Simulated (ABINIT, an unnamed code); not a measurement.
## Au (Gold): electron-phonon coupling

Aim: phonons of metallic Au (Gold) and how strongly they couple to the electrons.

Program: ABINIT 10.8.3. Level of theory: DFT PBE, scalar-relativistic, plane waves, PseudoDojo norm-conserving pseudopotentials. Results are calculated unless marked as measured.

Most raw output is cut from this account.

The database entry behind the starting cell differs from later determinations by our own check (0.1 to 0.3 % short, probably kX units), so it need not match the best structure at ambient conditions.

## (1) Set-up

Symmetry: Fm-3m, No. 225, cubic system. The conventional cell has a = 4.070 Å, b = 4.070 Å, c = 4.070 Å, α = 90.00°, β = 90.00°, γ = 90.00°. Nearest to Au lie 12 Au at 2.88 Å.

## (2) A probe with smearing

A first run with smearing and empty bands tells whether the crystal has a gap, which decides between fixed occupations and smearing later on.

Contents of probe.abi:

```
# ground state
tolvrs 1.0d-08
prtden 1
prtwf 1

# basis, mesh and filling
ecut 32.0
ngkpt 8 8 8
nshiftk 1
shiftk 0.0 0.0 0.0
istwfk *1
occopt 7
tsmear 0.005
nband 16
nstep 100
diemac 9.0
prtebands 0
prtgsr 0

# cell and atoms
acell 3*1.0 Angstrom
rprim 
    0.0 2.035 2.035
    2.035 0.0 2.035
    2.035 2.035 0.0
ntypat 1
znucl 79
natom 1
typat 1
xred 
    0.0 0.0 0.0
pp_dirpath "./pseudo"
pseudos "Au.upf"
```

Command:

```console
> OMP_NUM_THREADS=1 mpirun -n 16 abinit probe.abi > probe.log
```

Wall time 2.6 s (16 MPI ranks of Arm Neoverse V1, shared host).

Numbers from this step:

```
volume per atom   : 16.85 Å³
pressure          : 9.697 GPa
gap on the k-mesh : 0 eV
```

No gap opens on this mesh, so smearing is kept; the printed pressure holds the stress of the finite basis too.

## (3) Relaxing the cell and atoms

The harmonic expansion needs vanishing forces, and a free crystal bears no stress, so cell and atoms are brought to rest. Stress is more sensitive to the basis than forces are: the last 3 Ha under the cutoff are smoothed with ecutsm, and the cutoff is raised above that of the later runs.

Contents of relax.abi:

```
# relaxation
ionmov 2
optcell 2
dilatmx 1.08
ntime 40
tolmxf 1.0d-05
tolvrs 1.0d-14
prtwf 0
prtden 0
chksymtnons 0

# basis, mesh and filling
ecut 40.0
ecutsm 3.0
ngkpt 12 12 12
nshiftk 1
shiftk 0.0 0.0 0.0
istwfk *1
occopt 7
tsmear 0.01
nband 16
nstep 100
diemac 1000000.0
prtebands 0
prtgsr 0

# cell and atoms
acell 3*1.0 Angstrom
rprim 
    0.0 2.035 2.035
    2.035 0.0 2.035
    2.035 2.035 0.0
ntypat 1
znucl 79
natom 1
typat 1
xred 
    0.0 0.0 0.0
pp_dirpath "./pseudo"
pseudos "Au.upf"
```

Command:

```console
> OMP_NUM_THREADS=1 mpirun -n 16 abinit relax.abi > relax.log
```

The job ended after 26 s (16 MPI ranks).

The steps of the relaxation:

```
step  energy less that of the first step (eV)  largest force (eV/Å)  volume (Å³)
   1                                   0.0000                0.0000        16.85
   2                                  -0.0253                0.0000        17.40
   3                                  -0.0327                0.0000        17.87
   4                                  -0.0328                0.0000        17.93
   5                                  -0.0328                0.0000        17.94
```

```
conventional cell, symmetrised  before  after  change
                         a (Å)   4.070  4.155  +2.1 %
                         b (Å)   4.070  4.155  +2.1 %
                         c (Å)   4.070  4.155  +2.1 %
              volume (Å³/atom)   16.85  17.94  +6.4 %
```

Final coordinates:

```xyz
1
Lattice="0.0000 2.0776 2.0776 2.0776 0.0000 2.0776 2.0776 2.0776 0.0000" Properties=species:S:1:pos:R:3 pbc="T T T"
Au    0.0000    0.0000    0.0000
```

Read from the output:

```yaml
volume_per_atom: 17.94 Å³
pressure: 2.57e-4 GPa
```

The volume changes by +6.4 % in this run and stands +6.4 % from the first cell.

## (4) Ground state

First-order wavefunctions inherit every error of the ground state, hence the very tight tolvrs. Smearing stays on, as the first look found no gap above 0.3 eV.

Contents of gs.abi:

```
# ground state
tolvrs 1.0d-16
prtden 1
prtwf 1

# basis, mesh and filling
ecut 32.0
ngkpt 12 12 12
nshiftk 1
shiftk 0.0 0.0 0.0
istwfk *1
occopt 7
tsmear 0.01
nband 16
nstep 100
diemac 1000000.0
prtebands 0
prtgsr 0

# cell and atoms
acell 3*1.0 Angstrom
rprim 
    0.0 2.07764838 2.07764838
    2.07764838 0.0 2.07764838
    2.07764838 2.07764838 0.0
ntypat 1
znucl 79
natom 1
typat 1
xred 
    0.0 0.0 0.0
pp_dirpath "./pseudo"
pseudos "Au.upf"
```

Command:

```console
> OMP_NUM_THREADS=1 mpirun -n 16 abinit gs.abi > gs.log
```

The job ended after 5 s (16 MPI ranks).

This step gave:

| Item | Value |
| --- | --- |
| pressure | -1.567 GPa |

The cell stands at -1.6 GPa: the relaxation ran with a smoothed and higher cutoff, and the difference is a stress of the finite basis.

## (5) Zone-centre response

At q = 0 one unit cell holds all displacements. The response is solved for single atoms along the cell's directions, and symmetry skips those that follow from others. The crystal is treated as a metal, which screens a static field, so no field response is asked.

Contents of dfpt_gamma.abi:

```

# common to the responses
getwfk_filepath "gso_WFK"
kptopt 2
nqpt 1
qpt 0.0 0.0 0.0
asr 0
chneut 0

# displacements
rfphon 1
rfatpol 1 1
rfdir 1 1 1
tolvrs 1.0d-10
prtwf 0
prtpot 1

# basis, mesh and filling
ecut 32.0
ngkpt 12 12 12
nshiftk 1
shiftk 0.0 0.0 0.0
istwfk *1
occopt 7
tsmear 0.01
nband 16
nstep 100
diemac 1000000.0
prtebands 0
prtgsr 0

# cell and atoms
acell 3*1.0 Angstrom
rprim 
    0.0 2.07764838 2.07764838
    2.07764838 0.0 2.07764838
    2.07764838 2.07764838 0.0
ntypat 1
znucl 79
natom 1
typat 1
xred 
    0.0 0.0 0.0
pp_dirpath "./pseudo"
pseudos "Au.upf"
```

Command:

```console
> OMP_NUM_THREADS=1 mpirun -n 16 abinit dfpt_gamma.abi > dfpt_gamma.log
```

Run time: 13 s. Hardware: 16 MPI ranks.

With one atom there are acoustic modes alone, which should vanish; they come out at 2.37 cm⁻¹ in size, the error that the sum rule removes later.

## (6) Linear response on the mesh

Linear response treats each wavevector of the 6×6×6 mesh in the unit cell; the first-order potentials are kept for the electron-phonon matrix elements.

Contents of dfpt_q.abi:

```
ndtset 15

# wavevectors
qpt1 0.1666666667 0.0 0.0
qpt2 0.3333333333 0.0 0.0
qpt3 0.5 0.0 0.0
qpt4 0.1666666667 0.1666666667 0.0
qpt5 0.3333333333 0.1666666667 0.0
qpt6 0.5 0.1666666667 0.0
qpt7 -0.3333333333 0.1666666667 0.0
qpt8 -0.1666666667 0.1666666667 0.0
qpt9 0.3333333333 0.3333333333 0.0
qpt10 0.5 0.3333333333 0.0
qpt11 -0.3333333333 0.3333333333 0.0
qpt12 0.5 0.5 0.0
qpt13 0.5 0.3333333333 0.1666666667
qpt14 -0.3333333333 0.3333333333 0.1666666667
qpt15 -0.3333333333 0.5 0.1666666667

# displacements
getwfk_filepath "gso_WFK"
getwfq_filepath "gso_WFK"
kptopt 3
nqpt 1
rfphon 1
rfatpol 1 1
rfdir 1 1 1
tolvrs 1.0d-10
prtwf 0
prtpot 1

# basis, mesh and filling
ecut 32.0
ngkpt 12 12 12
nshiftk 1
shiftk 0.0 0.0 0.0
istwfk *1
occopt 7
tsmear 0.01
nband 16
nstep 100
diemac 1000000.0
prtebands 0
prtgsr 0

# cell and atoms
acell 3*1.0 Angstrom
rprim 
    0.0 2.07764838 2.07764838
    2.07764838 0.0 2.07764838
    2.07764838 2.07764838 0.0
ntypat 1
znucl 79
natom 1
typat 1
xred 
    0.0 0.0 0.0
pp_dirpath "./pseudo"
pseudos "Au.upf"
```

Command:

```console
> OMP_NUM_THREADS=1 mpirun -n 16 abinit dfpt_q.abi > dfpt_q.log
```

Wall time 36 min (16 MPI ranks).

This step gave:

| Quantity | Value |
| --- | --- |
| lowest mode on the q mesh (acoustic ones at the zone centre apart) | 22.32 cm⁻¹ |

Frequencies (cm⁻¹) before the sum rule at the irreducible wavevectors but Γ, which is solved apart; negative means imaginary. Frequencies by wavevector:

```
        q (fractions)  star  mode 1  mode 2  mode 3
           0.1667 0 0     8   22.32   22.32   66.26
           0.3333 0 0     8   43.78   43.78   116.8
              0.5 0 0     4   53.82   53.82   138.6
      0.1667 0.1667 0     6   32.51   32.51    71.8
      0.3333 0.1667 0    24   49.35   49.35   107.9
         0.5 0.1667 0    24    57.2   66.89   128.9
     -0.3333 0.1667 0    24   50.22   69.36   122.9
     -0.1667 0.1667 0    12    32.6   48.52   96.61
      0.3333 0.3333 0     6   63.17   63.17   118.2
         0.5 0.3333 0    24   69.52   77.93   124.9
     -0.3333 0.3333 0    12   62.28   104.2   106.8
            0.5 0.5 0     3   76.61   76.61   133.9
    0.5 0.3333 0.1667    24   56.78   75.78   118.5
-0.3333 0.3333 0.1667    24   63.23   91.37   116.2
   -0.3333 0.5 0.1667    12   73.07   88.85   118.7
```

## (7) Interpolated phonon bands

anaddb transforms the dynamical matrices to force constants and back along the path; points of the mesh come back as solved, but for the sum rule and, in polar crystals, the LO-TO term at Γ; the rest is interpolation.

Contents of anaddb.abi:

```
ddb_filepath "all_DDB"
output_file "anaddb.abo"
outdata_prefix "anaddb"
ifcflag 1
ngqpt 6 6 6
nqshft 1
q1shft 0.0 0.0 0.0
asr 1
chneut 0
dipdip 0
dipquad 0
quadquad 0
enunit 0
eivec 0
nph1l 62
qph1l 
    0.0 0.0 0.0 1.0
    0.05 0.0 0.05 1.0
    0.1 0.0 0.1 1.0
    0.15 0.0 0.15 1.0
    0.2 0.0 0.2 1.0
    0.25 0.0 0.25 1.0
    0.3 0.0 0.3 1.0
    0.35 0.0 0.35 1.0
    0.4 0.0 0.4 1.0
    0.45 0.0 0.45 1.0
    0.5 0.0 0.5 1.0
    0.5125 0.025 0.5125 1.0
    0.525 0.05 0.525 1.0
    0.5375 0.075 0.5375 1.0
    0.55 0.1 0.55 1.0
    0.5625 0.125 0.5625 1.0
    0.575 0.15 0.575 1.0
    0.5875 0.175 0.5875 1.0
    0.6 0.2 0.6 1.0
    0.6125 0.225 0.6125 1.0
    0.625 0.25 0.625 1.0
    0.375 0.375 0.75 1.0
    0.3375 0.3375 0.675 1.0
    0.3 0.3 0.6 1.0
    0.2625 0.2625 0.525 1.0
    0.225 0.225 0.45 1.0
    0.1875 0.1875 0.375 1.0
    0.15 0.15 0.3 1.0
    0.1125 0.1125 0.225 1.0
    0.075 0.075 0.15 1.0
    0.0375 0.0375 0.075 1.0
    0.0 0.0 0.0 1.0
    0.05 0.05 0.05 1.0
    0.1 0.1 0.1 1.0
    0.15 0.15 0.15 1.0
    0.2 0.2 0.2 1.0
    0.25 0.25 0.25 1.0
    0.3 0.3 0.3 1.0
    0.35 0.35 0.35 1.0
    0.4 0.4 0.4 1.0
    0.45 0.45 0.45 1.0
    0.5 0.5 0.5 1.0
    0.5 0.475 0.525 1.0
    0.5 0.45 0.55 1.0
    0.5 0.425 0.575 1.0
    0.5 0.4 0.6 1.0
    0.5 0.375 0.625 1.0
    0.5 0.35 0.65 1.0
    0.5 0.325 0.675 1.0
    0.5 0.3 0.7 1.0
    0.5 0.275 0.725 1.0
    0.5 0.25 0.75 1.0
    0.5 0.225 0.725 1.0
    0.5 0.2 0.7 1.0
    0.5 0.175 0.675 1.0
    0.5 0.15 0.65 1.0
    0.5 0.125 0.625 1.0
    0.5 0.1 0.6 1.0
    0.5 0.075 0.575 1.0
    0.5 0.05 0.55 1.0
    0.5 0.025 0.525 1.0
    0.5 0.0 0.5 1.0
```

Contents of mrgddb.in:

```
all_DDB
merged
16
dfpt_gammao_DDB
dfpt_qo_DS1_DDB
dfpt_qo_DS2_DDB
dfpt_qo_DS3_DDB
dfpt_qo_DS4_DDB
dfpt_qo_DS5_DDB
dfpt_qo_DS6_DDB
dfpt_qo_DS7_DDB
dfpt_qo_DS8_DDB
dfpt_qo_DS9_DDB
dfpt_qo_DS10_DDB
dfpt_qo_DS11_DDB
dfpt_qo_DS12_DDB
dfpt_qo_DS13_DDB
dfpt_qo_DS14_DDB
dfpt_qo_DS15_DDB
```

Command:

```console
> mrgddb < mrgddb.in > mrgddb.log
> OMP_NUM_THREADS=1 anaddb anaddb.abi > anaddb.log
```

It took 0.57 s on 1 thread.

This step gave:

| Property | Result |
| --- | --- |
| lowest frequency on the path | 0 cm⁻¹ |

Anaddb. The phonon branches at the labelled points (cm⁻¹):

```
    point  branch 1  branch 2  branch 3
        Γ         0         0         0
  halfway        49        49        99
        X        77        77       134
  halfway        74        80       129
        U        68        95       116
jump to K        68        95       116
  halfway        37        56       104
        Γ         0         0         0
  halfway        33        33        94
        L        54        54       139
  halfway        58        79       125
        W        72       104       104
  halfway        74        83       125
        X        77        77       134
```

All branches are real along the path.

## (8) Sums over the zone

Sums over the zone need many more wavevectors than were solved, so the interpolation is sampled on a dense mesh.

Contents of anaddb.abi:

```
ddb_filepath "all_DDB"
output_file "anaddb.abo"
outdata_prefix "anaddb"
ifcflag 1
ngqpt 6 6 6
nqshft 1
q1shft 0.0 0.0 0.0
asr 1
chneut 0
dipdip 0
dipquad 0
quadquad 0
prtdos 2
ng2qpt 19 19 19
dosdeltae 4.5563e-06
ntemper 11
temperinc 100.0
tempermin 0.0
```

Command:

```console
> OMP_NUM_THREADS=1 anaddb anaddb.abi > anaddb.log
```

It took 0.67 s on 1 thread.

This step gave:

| Property | Result |
| --- | --- |
| share of modes beyond 3i cm⁻¹ on the dense interpolated mesh | 0 |
| zero-point energy per atom | 14.73 meV |
| heat capacity at 300 K | 24.60 J/(mol atoms K) |
| vibrational entropy at 300 K | 51.31 J/(mol atoms K) |

Tetrahedra. Phonon density of states against wavenumber; read off at these points:

wavenumber (cm⁻¹), phonon density of states (1/cm⁻¹/cell) and a bar:
```
      0.0     0.0000 
      5.0     0.0001 
     10.0     0.0011 #
     15.0     0.0027 #
     20.0     0.0042 ##
     25.0     0.0066 ###
     30.0     0.0092 #####
     35.0     0.0126 ######
     40.0     0.0164 ########
     45.0     0.0225 ###########
     50.0     0.0331 #################
     54.0     0.0600 ##############################
     55.0     0.0579 #############################
     60.0     0.0507 #########################
     65.0     0.0473 ########################
     70.0     0.0447 ######################
     75.0     0.0309 ###############
     80.0     0.0236 ############
     85.0     0.0209 ##########
     90.0     0.0188 #########
     95.0     0.0166 ########
    100.0     0.0105 #####
    105.0     0.0070 ####
    110.0     0.0175 #########
    115.0     0.0350 ##################
    120.0     0.0529 ##########################
    122.0     0.0554 ############################
    125.0     0.0325 ################
    130.0     0.0165 ########
    135.0     0.0058 ###
    140.0     0.0000
```

Harmonic thermodynamic functions per atom, summed over the density of states scaled to three modes an atom; melting is ignored. Thermodynamic functions:

```
T (K)  F_vib (meV/atom)  S (J/mol-atom/K)  C_V (J/mol-atom/K)
    0             14.73                 0                   0
   50             12.58             11.56               16.41
  100              2.82             25.21               22.16
  200            -32.55             41.41               24.19
  300            -80.93             51.31                24.6
  400              -138             58.42               24.75
  500            -201.5             63.95               24.82
  600            -270.2             68.48               24.86
  700            -343.2             72.31               24.88
  800            -419.9             75.63               24.89
  900            -499.8             78.57               24.91
 1000            -582.6             81.19               24.91
```

At 300 K the heat capacity has reached 99 % of the Dulong-Petit value.

## (9) Levels on a dense mesh

The coupling is a sum over pairs of states at the Fermi level and needs a much denser mesh than the density does.

Contents of nscf.abi:

```
# bands on a dense mesh
iscf -2
getden_filepath "gso_DEN"
tolwfr 1.0d-16
nbdbuf 2
prtwf 1

# basis, mesh and filling
ecut 32.0
ngkpt 24 24 24
nshiftk 1
shiftk 0.0 0.0 0.0
istwfk *1
occopt 7
tsmear 0.01
nband 16
nstep 100
diemac 1000000.0
prtebands 0
prtgsr 0

# cell and atoms
acell 3*1.0 Angstrom
rprim 
    0.0 2.07764838 2.07764838
    2.07764838 0.0 2.07764838
    2.07764838 2.07764838 0.0
ntypat 1
znucl 79
natom 1
typat 1
xred 
    0.0 0.0 0.0
pp_dirpath "./pseudo"
pseudos "Au.upf"
```

Command:

```console
> OMP_NUM_THREADS=1 mpirun -n 16 abinit nscf.abi > nscf.log
```

Elapsed: 12 s, on 16 MPI ranks; 3.1 min of CPU time.

## (10) Coupling on the Fermi surface

The double-delta sum over the Fermi surface is done by tetrahedra, which need no width.

Contents of eph.abi:

```
# electron-phonon driver
optdriver 7
eph_task 1
getwfk_filepath "nscfo_WFK"
getddb_filepath "all_DDB"
getdvdb_filepath "all_DVDB"
ddb_ngqpt 6 6 6
eph_intmeth 2
eph_fsewin 0.15
symdynmat 0
dipdip 0
dipquad 0
quadquad 0
ph_ngqpt 18 18 18
ph_nqshift 1
ph_qshift 0.0 0.0 0.0
ph_intmeth 1
ph_smear 3.0 meV
ph_ndivsm 8
ph_nqpath 3
ph_qpath 
    0.0 0.0 0.0
    0.5 0.0 0.5
    0.625 0.25 0.625
prtphdos 0

# basis, mesh and filling
ecut 32.0
ngkpt 24 24 24
nshiftk 1
shiftk 0.0 0.0 0.0
istwfk *1
occopt 7
tsmear 0.01
nband 16
nstep 100
diemac 1000000.0
prtebands 0
prtgsr 0

# cell and atoms
acell 3*1.0 Angstrom
rprim 
    0.0 2.07764838 2.07764838
    2.07764838 0.0 2.07764838
    2.07764838 2.07764838 0.0
ntypat 1
znucl 79
natom 1
typat 1
xred 
    0.0 0.0 0.0
pp_dirpath "./pseudo"
pseudos "Au.upf"
```

Command:

```console
> mrgdv merge all_DVDB dfpt_gammao_POT1 dfpt_qo_DS10_POT1 dfpt_qo_DS10_POT2 dfpt_qo_DS10_POT3 dfpt_qo_DS11_POT1 dfpt_qo_DS11_POT3 dfpt_qo_DS12_POT1 dfpt_qo_DS13_POT1 dfpt_qo_DS13_POT2 dfpt_qo_DS14_POT1 dfpt_qo_DS14_POT2 dfpt_qo_DS14_POT3 dfpt_qo_DS15_POT1 dfpt_qo_DS15_POT2 dfpt_qo_DS1_POT1 dfpt_qo_DS1_POT2 dfpt_qo_DS2_POT1 dfpt_qo_DS2_POT2 dfpt_qo_DS3_POT1 dfpt_qo_DS3_POT2 dfpt_qo_DS4_POT1 dfpt_qo_DS5_POT1 dfpt_qo_DS5_POT2 dfpt_qo_DS5_POT3 dfpt_qo_DS6_POT1 dfpt_qo_DS6_POT2 dfpt_qo_DS6_POT3 dfpt_qo_DS7_POT1 dfpt_qo_DS7_POT2 dfpt_qo_DS7_POT3 dfpt_qo_DS8_POT1 dfpt_qo_DS8_POT3 dfpt_qo_DS9_POT1
> OMP_NUM_THREADS=1 mpirun -n 16 abinit eph.abi > eph.log
```

Run time: 33 s. Hardware: 16 MPI ranks.

This step gave:

- electron-phonon coupling constant: 0.2099
- density of states at the Fermi level: 0.2940 states/eV/cell
- logarithmic mean frequency weighted by the coupling: 102.1 K

Couplings of single modes at the solved wavevectors; frequencies and widths converted from Hartree. Mode couplings, the first 40 of 45 rows:

```
        q (fractions)  mode  frequency (cm⁻¹)  lambda  linewidth (GHz)
           0.1667 0 0     1              22.2  0.0587              0.1
           0.1667 0 0     2              22.2  0.0587              0.1
           0.1667 0 0     3              66.2  0.0868             1.31
           0.3333 0 0     1              43.7  0.0438             0.29
           0.3333 0 0     2              43.7  0.0438             0.29
           0.3333 0 0     3             116.8  0.0388             1.82
              0.5 0 0     1              53.8  0.0301              0.3
              0.5 0 0     2              53.8  0.0301              0.3
              0.5 0 0     3             138.6  0.0294             1.94
      0.1667 0.1667 0     1              32.4  0.0404             0.15
      0.1667 0.1667 0     2              32.4  0.0404             0.15
      0.1667 0.1667 0     3              71.8  0.9087            16.07
      0.3333 0.1667 0     1              49.3  0.0656             0.55
      0.3333 0.1667 0     2              49.3  0.0739             0.62
      0.3333 0.1667 0     3             107.8  0.0234             0.93
         0.5 0.1667 0     1              57.2   0.157             1.76
         0.5 0.1667 0     2              66.8  0.0799             1.23
         0.5 0.1667 0     3             128.9  0.0317             1.81
     -0.3333 0.1667 0     1              50.2  0.0108             0.09
     -0.3333 0.1667 0     2              69.3  0.1058             1.75
     -0.3333 0.1667 0     3             122.9  0.0417             2.16
     -0.1667 0.1667 0     1              32.5   0.011             0.04
     -0.1667 0.1667 0     2              48.5   0.031             0.25
     -0.1667 0.1667 0     3              96.6  0.0385             1.23
      0.3333 0.3333 0     1              63.1  0.0192             0.26
      0.3333 0.3333 0     2              63.1  0.0192             0.26
      0.3333 0.3333 0     3             118.2  0.0473             2.27
         0.5 0.3333 0     1              69.5  0.0338             0.56
         0.5 0.3333 0     2              77.9  0.1044             2.18
         0.5 0.3333 0     3             124.8  0.0322             1.72
     -0.3333 0.3333 0     1              62.2   0.102             1.36
     -0.3333 0.3333 0     2             104.1  0.0535             1.99
     -0.3333 0.3333 0     3             106.8  0.1034             4.05
            0.5 0.5 0     1              76.6  0.0051              0.1
            0.5 0.5 0     2              76.6  0.0051              0.1
            0.5 0.5 0     3             133.8  0.0416             2.56
    0.5 0.3333 0.1667     1              56.7  0.0739             0.82
    0.5 0.3333 0.1667     2              75.7  0.0897             1.77
    0.5 0.3333 0.1667     3             118.5  0.0293             1.41
-0.3333 0.3333 0.1667     1              63.2  0.1105             1.51
```

ω_log is not in the output file: it is worked out here from the mode couplings with the weights of the stars. The run also writes an interpolated α²F; it is smeared by 3 meV, which distorts soft spectra, and is not used here.

λ sums to 0.21 on the q mesh, where the acoustic modes at Γ count as zero; the strongest single coupling, 0.91, is that of mode 3 at q = (0.1667 0.1667 0) (the Gaussian sums give totals of 0.17 and 0.19), a spike that the Gaussian sums don't show.

[end of part 1 of 2]

[Host names and launcher messages were left out of these logs when they were recorded.]

[Logs are printed without paths, hosts, clocks, repeated set-up lines and the standing remarks that a program may print on its own settings, such as how far it seeks lower states.]

[Hosts, paths, dates, database ids (printed as entryN), source tags and the programs' standing remarks are cut or masked in the printed files.]
